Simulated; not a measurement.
# Calculated records

```json
{"subject": "LaCoO3 (Pm-3m): the cell at rest", "lattice_ang": [[3.7631, 0.0, 0.0], [0.0, 3.7631, -0.0], [0.0, -0.0, 3.7631]], "atoms": [["La", 1.0, 0.0, 0.0], ["Co", 0.5, 0.5, 0.5], ["O", 0.5, 0.5, 1.0], ["O", 0.0, 0.5, 0.5], ["O", 0.5, 1.0, 0.5]], "method": "DFT PBEsol, scalar-relativistic, plane waves, PAW; PAW set soft_1", "program": "unnamed code", "settings_of_one_run": "cutoff 420 eV, 12×12×12 k-mesh, Methfessel-Paxton occupations, smearing width 0.2 eV, PAW set soft 1", "cost": "4 runs, 35 s in all on 4 threads of Intel Xeon Platinum 8259CL at 2.50GHz (Skylake/Cascade Lake), shared host (the runs of this entry)", "notes": "This run has no spin polarisation, although Co can carry a moment. The runs are without spin polarisation, although Co often carries a moment. Spin-orbit coupling is left out, which can matter for the heavy elements here. The PAW files were made for PBE and serve the other functionals too.", "results": {"space_group_after_relaxation_within_0p01_a": "Pm-3m", "lattice_constant_a": "3.763 Å", "lattice_constant_b": "3.763 Å", "lattice_constant_c": "3.763 Å", "volume_per_atom": "10.7 Å³"}}
```

[Logs are printed without paths, hosts, clocks, repeated set-up lines and the standing remarks that a program may print on its own settings, such as how far it seeks lower states.]

[Hosts, paths, dates, database ids (printed as entryN), source tags and the programs' standing remarks are cut or masked in the printed files.]
